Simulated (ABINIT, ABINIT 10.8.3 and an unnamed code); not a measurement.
# AlOCl (Pmmn): one GW calculation in two programs

Aim: repeat a many-body step on AlOCl (Pmmn) in a second program.

Calculated with ABINIT 10.8.3 and the unnamed code; PBEsol and many-body steps on it, plane waves.

### 1. The starting structure

It takes space group Pmmn (No. 59, orthorhombic). The conventional cell has a = 3.141 Å, b = 3.619 Å, c = 7.926 Å, α = 90.00°, β = 90.00°, γ = 90.00°. Nearest to Al lie 4 O at 1.86 to 1.98 Å and 2 Cl at 2.29 Å. Cl has 2 Al at 2.29 Å nearest. Nearest to O lie 4 Al at 1.86 to 1.98 Å. Farther neighbours and most contacts between anions are not listed.

The cell and positions are those that the Materials Project relaxed with its own functionals (PBE, PBE+U or r2SCAN), kept fixed.

### 2. Empty states on the mesh, 4×4×2 mesh, 312 bands

This step: ABINIT 10.8.3; DFT, PBEsol, plane waves, norm-conserving pseudopotentials.

The sums over transitions need many empty states on a uniform mesh; this step solves for them.

Contents of run.abi:

```
acell 3*1.0 Angstrom
rprim 
  3.141440150000 0.000000000000 0.000000000000
  0.000000000000 3.619023340000 0.000000000000
  0.000000000000 0.000000000000 7.925986600000
ntypat 3
znucl 13 17 8
natom 6
typat 1 1 2 2 3 3
xred 
  0.500000000000 0.000000000000 0.896373420000
  0.000000000000 0.500000000000 0.103626580000
  0.000000000000 0.000000000000 0.685550880000
  0.500000000000 0.500000000000 0.314449120000
  0.500000000000 0.500000000000 0.951388750000
  0.000000000000 0.000000000000 0.048611250000
pp_dirpath "pseudos"
pseudos "Al.upf, Cl.upf, O.upf"
ecut 36
ngkpt 4 4 2
nshiftk 1
shiftk 0 0 0
kptopt 1
chksymbreak 0
iscf -2
irdden 1
istwfk *1
nband 312
nbdbuf 28
tolwfr 1e-09
nstep 60
prtvol 0
indata_prefix "in"
outdata_prefix "out"
tmpdata_prefix "tmp"
```

The run is started by

```
$ OMP_NUM_THREADS=1 mpirun -n 4 abinit run.abi > log
```

Numbers of over 12 decimals in the logs are rounded to 6 here.

What it wrote:

```text
.Version 10.8.3 of ABINIT. v10.8.2 released Aug 2026.

 Symmetries : space group Pm m n (# 59); Bravais oP (primitive ortho.)
[... echo of the input left out ...]
== DATASET  1 ==================================================================
-   mpi_nproc: 4, omp_nthreads: 1 (-1 if OMP is not activated)

--- !DatasetInfo
iteration_state: {dtset: 1, }
dimensions: {natom: 6, nkpt: 18, mband: 312, nsppol: 1, nspinor: 1, nspden: 1, mpw: 6344, }
cutoff_energies: {ecut:  36.0, pawecutdg:  -1.0, }
[...]
4.32675    4.32789    4.37668    4.38442    4.38453    4.41265    4.41634    4.42069
   4.42321    4.42596    4.43381    4.43505    4.43583    4.44235    4.46254    4.47510
 prteigrs : prtvol=0 or 1, do not print more k-points.

== END DATASET(S) ==============================================================
================================================================================

 -outvars: echo values of variables after computation  --------
            nband         312
             nkpt          18
          spgroup          59
 [... the other variables as echoed above ...]

 Calculation completed.
```

Wall time 10 min (4 MPI ranks of Arm Neoverse V1, shared host); peak memory 0.93 GiB.

This step gave:

```
gap                                                           : 5.750 eV
k of the valence top                                          : 0.5, 0, 0
k of the conduction bottom                                    : 0, 0, 0
least direct gap                                              : 5.982 eV
k points computed                                             : 18
lowest point of the top converged band, above the valence top : 111.5275 eV
```

On this mesh the gap is 5.750 eV.

The density comes from a self-consistent run that is not shown.

### 3. Screening, 4×4×2 mesh, 125 bands, screening to 141.5 eV

The RPA dielectric matrix is built and inverted for each q.

This step: RPA screening on PBEsol, plane waves, norm-conserving pseudopotentials.

run.abi, as its differences from that of step 2:

```diff
@@ -24,10 +24,11 @@
 chksymbreak 0
-iscf -2
-irdden 1
 istwfk *1
-nband 312
-nbdbuf 28
-tolwfr 1e-09
-nstep 60
-prtvol 0
+occopt 1
+irdwfk 1
+optdriver 3
+nband 125
+ecuteps 5.2
+inclvkb 2
+awtr 1
+symchi 1
 indata_prefix "in"
```

What it wrote:

```text
.Version 10.8.3 of ABINIT. v10.8.2 released Aug 2026.

 Symmetries : space group Pm m n (# 59); Bravais oP (primitive ortho.)
[... echo of the input left out ...]
== DATASET  1 ==================================================================
-   mpi_nproc: 4, omp_nthreads: 1 (-1 if OMP is not activated)

--- !DatasetInfo
iteration_state: {dtset: 1, }
dimensions: {natom: 6, nkpt: 18, mband: 125, nsppol: 1, nspinor: 1, nspden: 1, mpw: 6344, }
cutoff_energies: {ecut:  36.0, pawecutdg:  -1.0, }
electrons: {nelect:   3.20000000E+01, charge:   0.00000000E+00, occopt:   1.00000000E+00, tsmear:   1.00000000E-02, }

 SCREENING: Calculation of the susceptibility and dielectric matrices

 Based on a program developped by R.W. Godby, V. Olevano, G. Onida, and L. Reining.
 Incorporated in ABINIT by V. Olevano, G.-M. Rignanese, and M. Torrent.
.Using double precision arithmetic ; gwpc =  8

[... cell and pseudopotentials left out ...]
--------------------------------------------------------------------------------

 ==== K-mesh for the wavefunctions ====
 Number of points in the irreducible wedge :    18
[... list of points left out ...]
 Together with  8 symmetry operations and time-reversal symmetry
 yields    32 points in the full Brillouin Zone.

 ==== Q-mesh for the screening function ====
 Number of points in the irreducible wedge :    18
[... list of points left out ...]
 Together with  8 symmetry operations and time-reversal symmetry
 yields    32 points in the full Brillouin Zone.

 setmesh: FFT mesh size selected  =    30x   30x   60
          total number of points  =        54000

 vcoul_init : cutoff-mode = AUXILIARY_FUNCTION
 q-points for optical limit:   1
     1)      0.000010    0.000020    0.000030

- screening: taking advantage of time-reversal symmetry
- Maximum band index for partially occupied states nbvw = 16
- Remaining bands to be divided among processors   nbcw = 109
- Number of bands treated by each node ~27

 Number of electrons calculated from density =   32.0000; Expected =   32.0000
 average of density, n =  0.052624
 r_s =    1.6554
 omega_plasma =   22.1282 [eV]

 calculating chi0 at frequencies [eV] :
  1    0.000000E+00    0.000000E+00
  2    0.000000E+00    2.212817E+01

--------------------------------------------------------------------------------
  q-point number  1        q = ( 0.000000, 0.000000, 0.000000) [r.l.u.]
--------------------------------------------------------------------------------
[... chi0 elements left out ...]
 For q-point:  0.000010 0.000020 0.000030
  dielectric constant =   2.8504
  dielectric constant without local fields =   3.3261

  Average fulfillment of the sum rule on Im[epsilon] for q-point    1 :     68.00  [%]
[... wings left out ...]
  q-point number  2        q = ( 0.250000, 0.000000, 0.000000) [r.l.u.]
--------------------------------------------------------------------------------
[... chi0 elements left out ...]
  Average fulfillment of the sum rule on Im[epsilon] for q-point    2 :     72.28  [%]

 [... 16 further q-points ...]
```

Elapsed: 4.1 min, on 4 MPI ranks; peak memory 3.3 GiB; 17 min of CPU time.

Numbers from this step:

```yaml
eps_infinity_with_local_fields_on_this_mesh_along_the_program_s_q_direction: 2.850
the_same_without_local_fields: 3.326
plasma_frequency: 22.13 eV
plane_waves_in_the_screening_matrix: 339
```

Local fields lower ε∞ by 14 %. On a Γ-centred mesh this coarse the value itself is usually too large, while a short band sum pulls it down.

### 4. ABINIT, norm-conserving, Godby-Needs plasmon pole

The self-energy is evaluated for the states that the input lists, and the levels follow from it, in one-shot runs by the linearised quasiparticle equation.

This step: G0W0 on PBEsol, plane waves, norm-conserving pseudopotentials.

run.abi, as its differences from that of step 3:

```diff
@@ -27,8 +27,17 @@
 irdwfk 1
-optdriver 3
+optdriver 4
 nband 125
+gwcalctyp 0
+ecutsigx 36
+symsigma 1
+nkptgw 2
+kptgw 
+  0.5000000000 0.0000000000 0.0000000000
+  0.0000000000 0.0000000000 0.0000000000
+bdgw 
+  15 18
+  15 18
 ecuteps 5.2
-inclvkb 2
-awtr 1
-symchi 1
+irdscr 1
+ppmodel 1
 indata_prefix "in"
```

What it wrote:

```text
.Version 10.8.3 of ABINIT. v10.8.2 released Aug 2026.

 Symmetries : space group Pm m n (# 59); Bravais oP (primitive ortho.)
[... echo of the input left out ...]
== DATASET  1 ==================================================================
-   mpi_nproc: 4, omp_nthreads: 1 (-1 if OMP is not activated)

--- !DatasetInfo
iteration_state: {dtset: 1, }
dimensions: {natom: 6, nkpt: 18, mband: 125, nsppol: 1, nspinor: 1, nspden: 1, mpw: 6344, }
cutoff_energies: {ecut:  36.0, pawecutdg:  -1.0, }
electrons: {nelect:   3.20000000E+01, charge:   0.00000000E+00, occopt:   1.00000000E+00, tsmear:   1.00000000E-02, }

 SIGMA: Calculation of the GW corrections

 Based on a program developped by R.W. Godby, V. Olevano, G. Onida, and L. Reining.
 Incorporated in ABINIT by V. Olevano, G.-M. Rignanese, and M. Torrent.
.Using double precision arithmetic ; gwpc =  8

[... cell and pseudopotentials left out ...]
--------------------------------------------------------------------------------

 ==== K-mesh for the wavefunctions ====
 Number of points in the irreducible wedge :    18
[... list of points left out ...]
 Together with  8 symmetry operations and time-reversal symmetry
 yields    32 points in the full Brillouin Zone.

 ==== Q-mesh for screening function ====
 Number of points in the irreducible wedge :    18
[... list of points left out ...]
 Together with  8 symmetry operations and time-reversal symmetry
 yields    32 points in the full Brillouin Zone.

 vcoul_init : cutoff-mode = AUXILIARY_FUNCTION
 q-points for optical limit:   1
     1)      0.000010    0.000020    0.000030
 setmesh: FFT mesh size selected  =    36x   40x   81
          total number of points  =       116640

 Number of electrons calculated from density =   32.0000; Expected =   32.0000
 average of density, n =  0.052624
 r_s =    1.6554
 omega_plasma =   22.1282 [eV]

 === KS Band Gaps ===
  >>>> For spin  1
   Minimum direct gap =   5.9824 [eV], located at k-point      :   0.0000  0.0000  0.0000
   Fundamental gap    =   5.7498 [eV], Top of valence bands at :   0.5000  0.0000  0.0000
                                       Bottom of conduction at :   0.0000  0.0000  0.0000
 SIGMA fundamental parameters:
 PLASMON POLE MODEL  1
 number of plane-waves for SigmaX                 6247
 number of plane-waves for SigmaC and W            339
 number of plane-waves for wavefunctions          6247
 number of bands                                   125
 number of independent spin polarizations            1
 number of spinorial components                      1
 number of k-points in IBZ                          18
 number of q-points in IBZ                          18
 number of symmetry operations                       8
 number of k-points in BZ                           32
 number of q-points in BZ                           32
 number of frequencies for dSigma/dE                 9
 frequency step for dSigma/dE [eV]                0.25
 number of omega for Sigma on real axis              0
 max omega for Sigma on real axis  [eV]           0.00
 zcut for avoiding poles [eV]                     0.10

 EPSILON^-1 parameters (SCR file):
 dimension of the eps^-1 matrix on file            339
 dimension of the eps^-1 matrix used               339
 number of plane-waves for wavefunctions          6247
 number of bands                                   125
 number of q-points in IBZ                          18
 number of frequencies                               2
 number of real frequencies                          1
 number of imag frequencies                          1

 matrix elements of self-energy operator (all in [eV])

 Perturbative Calculation

--- !SelfEnergy_ee
iteration_state: {dtset: 1, }
kpoint     : [   0.500,    0.000,    0.000, ]
spin       : 1
KS_gap     :    6.924
QP_gap     :   10.145
Delta_QP_KS:    3.221
data: !SigmaeeData |
     Band     E0 <VxcDFT>   SigX SigC(E0)      Z dSigC/dE  Sig(E)    E-E0       E
       15   2.194 -14.573 -19.074   2.430   0.816  -0.226 -16.263  -1.690   0.503
       16   2.194 -14.573 -19.074   2.430   0.816  -0.226 -16.263  -1.690   0.503
       17   9.117 -11.582  -6.579  -3.190   0.844  -0.185 -10.051   1.531  10.648
       18   9.117 -11.582  -6.579  -3.190   0.844  -0.185 -10.051   1.531  10.648

--- !SelfEnergy_ee
iteration_state: {dtset: 1, }
kpoint     : [   0.000,    0.000,    0.000, ]
spin       : 1
KS_gap     :    5.982
QP_gap     :    8.678
Delta_QP_KS:    2.695
data: !SigmaeeData |
     Band     E0 <VxcDFT>   SigX SigC(E0)      Z dSigC/dE  Sig(E)    E-E0       E
       15   1.896 -15.169 -19.810   2.679   0.815  -0.228 -16.768  -1.598   0.297
       16   1.961 -15.735 -20.080   2.525   0.817  -0.224 -17.222  -1.487   0.474
       17   7.944 -11.467  -6.713  -3.329   0.848  -0.179 -10.259   1.208   9.151
       18   9.101 -10.147  -4.895  -3.545   0.854  -0.172  -8.690   1.457  10.558

== END DATASET(S) ==============================================================
================================================================================

 -outvars: echo values of variables after computation  --------
           etotal      0.0000000000E+00
            nband         125
             nkpt          18
          spgroup          59
 [... the other variables as echoed above ...]

 Calculation completed.
```

Elapsed: 32 s, on 4 MPI ranks; peak memory 2.9 GiB.

This step gave:

```yaml
g0w0_gap_on_the_points_computed: 8.648 eV
starting_gap_on_the_mesh: 5.750 eV
k_of_the_valence_top: 0.5, 0, 0
k_of_the_conduction_bottom: 0, 0, 0
z_at_the_valence_top: 0.816
z_at_the_conduction_bottom: 0.848
least_direct_g0w0_gap_on_the_computed_points: 8.677 eV
```

The gap on the mesh goes from 5.75 eV to 8.65 eV, a correction of +2.90 eV.

### 5. Screening, 4×4×2 mesh, 125 bands, screening to 141.5 eV

This step: RPA screening on PBEsol, plane waves, norm-conserving pseudopotentials.

run.abi, as its differences from that of step 4:

```diff
@@ -27,17 +27,14 @@
 irdwfk 1
-optdriver 4
+optdriver 3
 nband 125
-gwcalctyp 0
-ecutsigx 36
-symsigma 1
-nkptgw 2
-kptgw 
-  0.5000000000 0.0000000000 0.0000000000
-  0.0000000000 0.0000000000 0.0000000000
-bdgw 
-  15 18
-  15 18
 ecuteps 5.2
-irdscr 1
-ppmodel 1
+inclvkb 2
+awtr 1
+symchi 1
+gwcalctyp 2
+nfreqre 16
+freqremax 40 eV
+nfreqim 8
+spmeth 1
+nomegasf 120
 indata_prefix "in"
```

What it wrote:

```text
.Version 10.8.3 of ABINIT. v10.8.2 released Aug 2026.

 Symmetries : space group Pm m n (# 59); Bravais oP (primitive ortho.)
[... echo of the input left out ...]
== DATASET  1 ==================================================================
-   mpi_nproc: 4, omp_nthreads: 1 (-1 if OMP is not activated)

--- !DatasetInfo
iteration_state: {dtset: 1, }
dimensions: {natom: 6, nkpt: 18, mband: 125, nsppol: 1, nspinor: 1, nspden: 1, mpw: 6344, }
cutoff_energies: {ecut:  36.0, pawecutdg:  -1.0, }
electrons: {nelect:   3.20000000E+01, charge:   0.00000000E+00, occopt:   1.00000000E+00, tsmear:   1.00000000E-02, }

 SCREENING: Calculation of the susceptibility and dielectric matrices

 Based on a program developped by R.W. Godby, V. Olevano, G. Onida, and L. Reining.
 Incorporated in ABINIT by V. Olevano, G.-M. Rignanese, and M. Torrent.
.Using double precision arithmetic ; gwpc =  8

[... cell and pseudopotentials left out ...]
--------------------------------------------------------------------------------

 ==== K-mesh for the wavefunctions ====
 Number of points in the irreducible wedge :    18
[... list of points left out ...]
 Together with  8 symmetry operations and time-reversal symmetry
 yields    32 points in the full Brillouin Zone.

 ==== Q-mesh for the screening function ====
 Number of points in the irreducible wedge :    18
[... list of points left out ...]
 Together with  8 symmetry operations and time-reversal symmetry
 yields    32 points in the full Brillouin Zone.

 setmesh: FFT mesh size selected  =    30x   30x   60
          total number of points  =        54000

 vcoul_init : cutoff-mode = AUXILIARY_FUNCTION
 q-points for optical limit:   1
     1)      0.000010    0.000020    0.000030

- screening: taking advantage of time-reversal symmetry
- Maximum band index for partially occupied states nbvw = 16
- Remaining bands to be divided among processors   nbcw = 109
- Number of bands treated by each node ~27

 Number of electrons calculated from density =   32.0000; Expected =   32.0000
 average of density, n =  0.052624
 r_s =    1.6554
 omega_plasma =   22.1282 [eV]

 calculating chi0 at frequencies [eV] :
  1    0.000000E+00    0.000000E+00
  2    2.666667E+00    0.000000E+00
  3    5.333333E+00    0.000000E+00
[...]
23    0.000000E+00    5.635660E+01
 24    0.000000E+00    7.935071E+01

--------------------------------------------------------------------------------
  q-point number  1        q = ( 0.000000, 0.000000, 0.000000) [r.l.u.]
--------------------------------------------------------------------------------
[... chi0 elements left out ...]
  [... further frequencies ...]

 No. of calculated frequencies >  15, stop printing
 For q-point:  0.000010 0.000020 0.000030
  dielectric constant =   2.8542
  dielectric constant without local fields =   3.3306

  Average fulfillment of the sum rule on Im[epsilon] for q-point    1 :     68.00  [%]
[... wings left out ...]
  q-point number  2        q = ( 0.250000, 0.000000, 0.000000) [r.l.u.]
--------------------------------------------------------------------------------
[... chi0 elements left out ...]
  [... further frequencies ...]

 No. of calculated frequencies >  15, stop printing
  Average fulfillment of the sum rule on Im[epsilon] for q-point    2 :     72.28  [%]

 [... 16 further q-points ...]
```

Run time: 5.8 min. Hardware: 4 MPI ranks; peak memory 4 GiB; 23 min of CPU time.

This step gave:

* ε∞ with local fields, on this mesh, along the program's q direction: 2.854
* the same without local fields: 3.331
* plasma frequency: 22.13 eV
* plane waves in the screening matrix: 339

[end of part 1 of 2]

[Paths, hosts, dates, memory and timing lines, banners, echoed tables and standing remarks are left out of the program output.]

[Logs are printed without paths, hosts, clocks, repeated set-up lines and the standing remarks that a program may print on its own settings, such as how far it seeks lower states.]

[Runs of the session that timed out or met a known fault of the program may be left out.]

[Hosts, paths, dates, database ids (printed as entryN), source tags and the programs' standing remarks are cut or masked in the printed files.]

[G0W0 gaps are taken among the corrected bands and points alone; a level outside them can change the order at an edge.]

[Where the unnamed code stands beside ABINIT at settings called matched, ABINIT's density can come from a denser mesh and the files from another edition; pairs whose starting gaps differed by over 0.03 eV were left out, so agreement reads better than it is.]
